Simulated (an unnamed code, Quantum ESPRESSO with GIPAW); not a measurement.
# C_Q, η_Q and the second-order shift of 25Mg in MgO

A plane-wave PAW calculation (PBE, the unnamed code) gives this electric field gradient, in 10²¹ V/m² and Cartesian axes, at one Mg site of MgO (atom 1; MgO4; site symmetry 3m):

```
     -0.2714        0.0000        0.0000
      0.0000       -0.2714        0.0000
      0.0000        0.0000        0.5428
```

25Mg has spin 5/2, Q = 0.1994 barn and |γ|/2π = 2.6083 MHz/T. The cell is the P6_3mc form of a database entry, atoms and cell relaxed, static and at 0 K. 

**Task.** Find C_Q, η_Q and ν_Q, and the shift and width of the central transition under fast MAS at 11.7 T and 16.4 T.

1. The tensor is symmetric and traceless. Its eigenvalues, ordered by size, are V_xx = -0.2714, V_yy = -0.2714 and V_zz = 0.5428.

2. η_Q = (V_xx − V_yy)/V_zz = 0.000.

3. C_Q = eQV_zz/h. One unit of 10²¹ V/m² with one barn gives 24.18 MHz, so C_Q = 24.18 × 0.1994 × 0.5428 = 2.617 MHz. A spectrum shows its size, not its sign.

4. ν_Q = 3C_Q/[2I(2I−1)] = 0.393 MHz in size, and P_Q = |C_Q|√(1 + η²/3) = 2.617 MHz.

5. The resonances lie at ν0 = 30.52 and 42.78 MHz, so ν_Q/ν0 is 0.013 at most and second order holds. The centre of gravity moves by δ_Q = −(3/40)(P_Q/ν0)² F × 10⁶ ppm, with F = [I(I+1) − 3/4]/[I²(2I−1)²] = 0.08: -44.1 ppm at 11.7 T and -22.5 ppm at 16.4 T.

6. Summing the second-order term over orientations gives a full width of 94.5 ppm (2.9 kHz) and 48.1 ppm (2.1 kHz). In ppm both fall as 1/B²: (11.7/16.4)² = 0.509. The spinning rate must pass the static width for this shape to show cleanly.

Cost of the run (unnamed code, SCF and fields at the nuclei, PBE, MgO, 4 atoms, k-mesh 6×6×4, cutoff 420 eV): 2.2 s of wall time on 2 threads of Arm Neoverse N1, shared host.

[Banner, clock, file and message-heading lines were taken out of the pw.x and gipaw.x logs.]

[Logs are printed without paths, hosts, clocks, repeated set-up lines and the standing remarks that a program may print on its own settings, such as how far it seeks lower states.]

[Hosts, paths, dates, database ids (printed as entryN), source tags and the programs' standing remarks are cut or masked in the printed files.]

[This study's Quantum ESPRESSO runs used a patched development version (8.0dev).]
